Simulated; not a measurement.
# Charge state 0 of Si_C in C (Fd-3m), part 2 of 2

How does the lattice of C (Fd-3m) respond to Si_C at charge 0, and which states lie at the filling edge? The model is a cell of 128 host atoms with 1 C taken out and 1 Si put in.

Plane-wave PAW DFT, PBEsol; relaxation and single points of a defect supercell.

So far: The structure; Geometry, PBEsol.

## 3. Single point on the relaxed structure

Level of this step: plane-wave PAW DFT, PBEsol; single point of a neutral defect supercell on the structure relaxed with PBEsol; PAW set soft_1.

Defect states can disperse in a cell of this size, so the energy is taken again at a 2×2×2 shifted mesh, on the relaxed structure. This run also reports how far each state near the gap is spread.

The sampling is now a 2×2×2 shifted mesh.

The input, q0.point/input.yaml:

```yaml
crystal:
  checkpoint: "../q0.relax.run"
  host: checkpoint
basis:
  ecutwfc: 420
  xc_grid: 2
hamiltonian:
  xc: pbesol
  pseudopotentials: { kind: paw, paw: { folder: soft_1 }, xc_functional: pbe }
kpoints:
  mp_grid: { grid: [2, 2, 2], shift: [0.5, 0.5, 0.5] }
scf:
  occupations: { method: fermi_dirac, width: 0.01 }
  max_iter: 60
output:
  forces: true
  eigenvalues: true
  charged_corrections:
    epsilon: 5.87
    static_epsilon: 5.87
    defect_position: [0.5, 0.5, 0.5]
  eigenstates: { localisation: true }
  populations: true
  band_densities: [{ bands: [v1, v1] }, { bands: [c1, c1] }]
  write_density: true
  write_potential: true
  volumetric_format: npy
checkpoint:
  read: "../q0.relax.run"
  write: "../q0.point.run"
  compress: false
  write_wavefunctions: false
  write_every: 100000
```

On the command line:

```bash
dft run input.yaml --threads 4 --pin off --max-ram 7536MiB --backend cpu --events-out ev --progress --plain --runs-dir out
```

Numbers of over 12 decimals in the logs are rounded to 6 here.

Log:

```text
[...]
Warning: the atoms were moved onto the symmetric positions of the space group found under crystal.symmetry.tolerance 1.0e-5 (fractional; [...]
Warning: checkpoint.read: the run can stay near the saved state's solution: 96 site(s) moved relative to the saved geometry (max |Δs| = 5.141e-6 fractional); [...]
crystal.checkpoint: the structure is that of <dir>, a `relax` run, at its step 6: its result, under pbesol at a charge of 0 e; 128 atoms read, 0 with a starting moment; crystal.structure_sha256 for this input is
[...]
Crystal: 128 atoms, lattice volume = 718.100 Å³
Basis set: ecut = 420 eV, 14163 PW (Γ), exchange–correlation on 144×144×144 points (8 copies of the dense FFT grid, shifted against one another)
Bands: 384, of which v1, the nominal top of the filled ones, is band 256 counted from 1 (255 counted from 0)
Symmetry: 2 space group operations
[...]
k-points: 3 of 8 (time reversal used)
[...]
iter 1 solved again at ethr=4.78e-6 eV; its pass at ethr=3.10e-3 eV (dr2=2.45e-2 eV) is discarded
[...]
SCF iter   6: F=-31944.006048 eV  HF=-31944.006048 eV  |F-HF|=8.16e-9  |Δ(HF+E_count)|=   4.77e-9  Δρ=1.74e-6  dr2=1.60e-8  ethr=1.95e-11  ⟨swp⟩=14.0  Hψ=7801  notcnv=0
SCF 1 converged in 6 iterations: F = -31944.006048 eV  dr2 = 1.60e-8
[...]
SCF converged after 6 iterations
Free energy (F): -31944.006048 eV
[...]
Internal energy: -31944.006048 eV  (E = F + TS)
E sigma→0 (E₀):  -31944.006048 eV
Fermi energy:    15.707593 eV
[...]
--- Forces (eV/Å), atoms counted from 1 ---
  atom   1  C      0.03379754     0.03379754     0.03378972
  atom   2  C     -0.03268435    -0.03268435    -0.03112634
  [... 51 atoms left out ...]
  atom  54  C     -0.00560417    -0.04774744    -0.05180516
  [... 22 atoms left out ...]
  atom  77  C      0.02788783     0.04246326     0.02903182
  atom  78  C     -0.04774744    -0.00560417    -0.05180516
  [... 5 atoms left out ...]
  atom  84  C     -0.04873459    -0.04873459    -0.00872351
  atom  85  Si     0.04201430     0.04201430     0.05065278
  atom  86  C     -0.05305058    -0.05305058    -0.05554116
  atom  87  C      0.03976704     0.03976704    -0.01117796
  [... 21 atoms left out ...]
  atom 109  C      0.05098230     0.01823457     0.04947285
  [... 5 atoms left out ...]
  atom 115  C      0.05082109     0.04908121     0.01807434
  [... 1 atom left out ...]
  atom 117  C     -0.01104199     0.04065779     0.04012735
  [... 11 atoms left out ...]
  max |Σ_I F_I| component: 7.92e-6 eV/Å
--- Band table (eV) ---
[...]
[... further k-points left out ...]
--- Löwdin populations: 128 sites ---
  site symbol       q [e]
     0      C      3.9872
     1      C      3.9875
  [... 51 atoms left out ...]
    53      C      4.2660
  [... 22 atoms left out ...]
    76      C      3.9827
    77      C      4.2660
  [... 5 atoms left out ...]
    83      C      4.2660
    84     Si      2.8538
    85      C      4.2651
    86      C      3.9827
  [... 21 atoms left out ...]
   108      C      3.9826
  [... 5 atoms left out ...]
   114      C      3.9826
  [... 1 atom left out ...]
   116      C      3.9827
  [... 11 atoms left out ...]
  spilling = 0.003315 (of n_electrons = 512.000000)
--- Band densities, each state counted as filled ---
  window                                       electrons  max residual (eV)  cut levels
  bands: [v1, v1]                               2.000000             2.7e-9           1
  bands: [c1, c1]                               2.000000             6.5e-5           1
```

Run time: 87 s. Hardware: 4 threads of Arm Neoverse V1, shared host; peak memory 3.9 GiB; 5.7 min of CPU time.

Under PBEsol at a 2×2×2 shifted mesh the largest force component on this structure is 0.06 eV/Å.

From eigenstates.tsv, first k-point; energies on the run's zero. The participation number counts the atoms that a state is spread over, of 128; bands count from 0.

```csv
spin,band,energy (eV),occupation,participation,largest share on,share
both,250,12.390,2.00,57.8,C86,0.09
both,251,12.593,2.00,56.9,C54,0.06
both,252,12.593,2.00,56.8,C84,0.08
both,253,13.025,2.00,82.1,C86,0.06
both,254,13.511,2.00,103.1,C54,0.03
both,255,13.512,2.00,103.0,C84,0.04
both,256,18.111,0.00,113.5,Si85,0.02
both,257,18.111,0.00,113.5,Si85,0.02
both,258,18.141,0.00,116.6,Si85,0.03
both,259,18.156,0.00,121.0,C4,0.01
both,260,18.156,0.00,121.0,C87,0.01
```

Under PBEsol at the first k-point of a 2×2×2 shifted mesh, the highest filled state is spread over 103 of 128 atoms, and the lowest empty one, 4.60 eV above it, is spread over 114 of 128 atoms.

Löwdin populations of the atoms near the centre, and their excess over far atoms of the same element, which can also hold differences between inequivalent host sites (the log counts sites from 0):

```csv
atom,distance from the centre (Å),electrons,excess
Si85,0.00,2.854,-
C78,1.72,4.266,0.279
C84,1.72,4.266,0.279
C86,1.72,4.265,0.278
C54,1.73,4.266,0.279
C117,2.55,3.983,-0.005
C109,2.55,3.983,-0.005
C115,2.55,3.983,-0.005
```

Smooth density of the highest filled band in the ac plane at fractional y = 0.500, through the centre, with atoms of C and Si within 0.45 Å of it.

Ten steps, logarithmic in the rise over the least value, from '_' (0.01 × 1e-2 Å⁻³) to '@' (4.26 × 1e-2 Å⁻³), each cell a mean:
```
****==::..--++**++==::..==####**==--..--++**++==--::::++
++++==..____::==++--..__..==****++::____--++++--..____::
==++==--::....--====::__::====++++==::__::==++==--..__::
++++++++++====++++====----**####**==--::==++**++==--::--
####**++******####++==++++##@@@@%%++====++####**++++++++
####++====**######**--==**##%%%%##++--++**####**====++**
**++==::..--******==::..==##%%**==--..--****++==--..--++
==++--..__..--++++--____..--++**++--....--++++--..____::
======--..::======++==::--++**++++++==..::========::..::
****++++==--++**++++****==**%%@@%%++++====**##++++++--==
####**++******%%##++**##**++%%@@@@##++****%%@@%%++++**++
##%%**==++####%%##++==****==**%%@@##==**%%%%@@%%**==####
****++----++####**==::--++++++++****--==######**++::==##
++==--..__..==++++--....--++**##++==::..==**++==::....--
--==--::____..--==--..__..--++####++::__..--++==::____..
==++==----::--==++==::::::--==++****--::==++++====--::--
****++======++****++====++**####++====++**####**======++
****++----++****##++----++##%%%%##++==++**####**==--++**
**++==::..--++**++==::..==####**++==----++##**==::..--++
====--..____--++++--..__::++####==::..__--**##++::____::
--==--::____..--==--::__..--++****==..__::==****==..__..
++++==--::::--==++==--::--++++++++++--::--++++++==------
****++======++****++======##%%##**======++####**==++++++
****++----++******++----++**%%%%##++--++**####**====++**
```
Columns run along a (10.1 Å), rows up along c (10.1 Å). Atoms in or near the plane, at fractional coordinates: C at (0.00, 0.00), C at (0.00, 0.25), C at (0.00, 0.50), C at (0.00, 0.75), C at (0.25, 0.00), C at (0.25, 0.25), C at (0.24, 0.50), C at (0.24, 0.75), C at (0.50, 0.00), C at (0.50, 0.25), Si at (0.50, 0.50), C at (0.50, 0.75), C at (0.75, 0.00), C at (0.75, 0.24) and more.

Smooth density of the lowest empty band in the ac plane at fractional y = 0.500, through the centre, with atoms of C and Si within 0.45 Å of it.

Ten steps, logarithmic in the rise over the least value, from '_' (0.03 × 1e-2 Å⁻³) to '@' (1.13 × 1e-2 Å⁻³), each cell a mean:
```
####**--::++%%%%%%**..::**####**++--++##@@@@%%##++==++**
++####++====**####**----++**##**++++****##########**++==
..**####++++++******====++++**##**++++********######**==
::**%%%%**####****##++++####**##%%**==++****##%%%%####**
##++##%%**%%@@%%**####++##%%####%%##==**%%##**####**%%%%
%%**++****%%@@%%**++**++**%%%%%%##**++**%%%%##******%%@@
%%**++++**%%@@##++**######****%%##**++**##%%%%##****%%@@
**++++****######++**%%%%%%##++++****++++++**++++++****##
__++##########****##%%@@@@@@##**++++++++++****++==++++==
::##@@@@%%%%########%%%%@@@@%%##**++++**##**%%%%##++++==
++**%%%%##%%@@##**######%%%%##**##**++**%%####%%##******
######****%%@@##++**##%%##****##%%%%##++**%%##******####
####******%%@@@@****%%@@@@%%**%%@@@@%%##**##%%##**++**##
++++++++++##%%%%++**##@@@@@@%%##@@@@@@%%##++**##**====++
__..======++******##%%%%%%%%%%##%%%%@@%%##****++==--::..
--==**++==++****##%%%%##################****####++++++==
##****++++##%%########**++++++**####**++++++++******####
%%%%##++**%%@@%%##******%%%%######****####%%%%##****##%%
@@@@##++++##@@@@%%**++**%%@@@@@@%%####%%@@@@@@%%**++**%%
######++--++##%%##++==++##%%%%##%%########%%####**++--++
::++++==--==++++++++====++****##%%%%##******####**++==..
::--++++++******++**++==++****%%@@%%##++++++##%%%%##**++
**--====**%%%%%%**++==..**##########++++****++**########
##**--__==##@@%%##++....**####**==..--##%%%%##==..--**##
```
Columns run along a (10.1 Å), rows up along c (10.1 Å). Atoms in or near the plane, at fractional coordinates: C at (0.00, 0.00), C at (0.00, 0.25), C at (0.00, 0.50), C at (0.00, 0.75), C at (0.25, 0.00), C at (0.25, 0.25), C at (0.24, 0.50), C at (0.24, 0.75), C at (0.50, 0.00), C at (0.50, 0.25), Si at (0.50, 0.50), C at (0.50, 0.75), C at (0.75, 0.00), C at (0.75, 0.24) and more.

Electrostatic potential energy in the ac plane at fractional y = 0.500, through the centre, with atoms of C and Si within 0.45 Å of it. With pseudopotentials it is smooth inside the atoms' cores, unlike the true potential.

Values in eV, 13 rows by 16 columns, each cell a mean:
```
-24   2  13  -1 -24   2  13  -1 -24   2  13  -1 -24   2  13  -1
  3  -3  11  11   3  -3  11  11   3  -4  11  12   3  -3  11  12
-14  -6   0 -23 -14  -6   2 -21 -17  -7   2 -20 -15  -7   1 -21
-33   2  11 -12 -31   4  12  -9 -32   0  12 -11 -33   1  12 -11
  2   3  13  12   1   6  11  10   5   1  12  12   3   2  12  12
 -6 -11   1 -11  -6  -3   0 -14  -6  -4   3 -10  -7 -11   1 -10
-37   1   8 -24 -35   4   6 -12  -8  -6  10 -18 -38  -1   9 -21
 -2   5  13  10  -2   6  13   6  -6  -1  12  11  -1   4  13  11
  0 -12   4   1   0 -12   5   3   4  -4   7   3   1 -12   5   1
-33   1   6 -27 -33   1   6 -27 -32  -1   5 -26 -33   0   6 -27
-12   4  13   7 -12   4  13   5 -14   3  13   6 -14   2  13   7
  2  -9   8   8   2  -9   8   8   2  -8   8   9   3  -8   8   8
-24  -2   3 -27 -25  -2   3 -27 -24  -3   3 -27 -24  -3   2 -27
```
Columns run along a (10.1 Å; values clipped at the 3rd and 97th percentile), rows up along c (10.1 Å). Atoms in or near the plane, at fractional coordinates: C at (0.00, 0.00), C at (0.00, 0.25), C at (0.00, 0.50), C at (0.00, 0.75), C at (0.25, 0.00), C at (0.25, 0.25), C at (0.24, 0.50), C at (0.24, 0.75), C at (0.50, 0.00), C at (0.50, 0.25), Si at (0.50, 0.50), C at (0.50, 0.75), C at (0.75, 0.00), C at (0.75, 0.24) and more.

## 4. Outcome

```yaml
charge: 0
total_moment: none, the run has no spin polarisation
energy_gained_in_the_first_finished_relaxation_of_this_state_as_set_up: 12.39 eV, from the randomly displaced start
largest_displacement_from_the_ideal_sites: 0.19 Å
neighbours_of_si85: C 1.72, C 1.72, C 1.72, C 1.72, C 2.56, C 2.56, C 2.56, C 2.56, C 2.56, C 2.56, C 2.56, C 2.56, C 2.56, C 2.56 Å
move_of_si85_off_its_site: 0.00 Å
highest_filled_state_at_the_first_k_point: spread over 103 of 128 atoms
lowest_empty_state_at_the_first_k_point: 4.60 eV above it, spread over 114 of 128 atoms
```

What this shows: At charge 0 the cell relaxes by 12.39 eV from its start (a figure that depends in part on that start) in its first finished relaxation; after the last one (PBEsol) atoms stand up to 0.19 Å from the ideal sites; at the first k-point the highest filled state is spread over 103 of 128 atoms and the lowest empty one lies 4.60 eV above it. place-levels (PBEsol) holds charge 0 at 0 μB, and puts (+1/0) at 0.00 eV (with band filling) and (0/−1) at 4.03 eV (with band filling) above the valence top, with a gap of 4.02 eV. The energy fell by 12.391 eV from the randomly displaced start; against the sites as typed, C86 ends farthest off, by 0.19 Å, once the mean shift is taken out. What this leaves open: PBEsol makes the gap too small and tends to spread out bound carriers.

[Logs are printed without paths, hosts, clocks, repeated set-up lines and the standing remarks that a program may print on its own settings, such as how far it seeks lower states.]

[Hosts, paths, dates, database ids (printed as entryN), source tags and the programs' standing remarks are cut or masked in the printed files.]

[A defect's name tells the site on which it was built; relaxed atoms can leave that site.]

[For some hosts the program warned that the k-mesh of the response run may be too coarse for force constants and the static dielectric constant; such warnings are not shown here.]
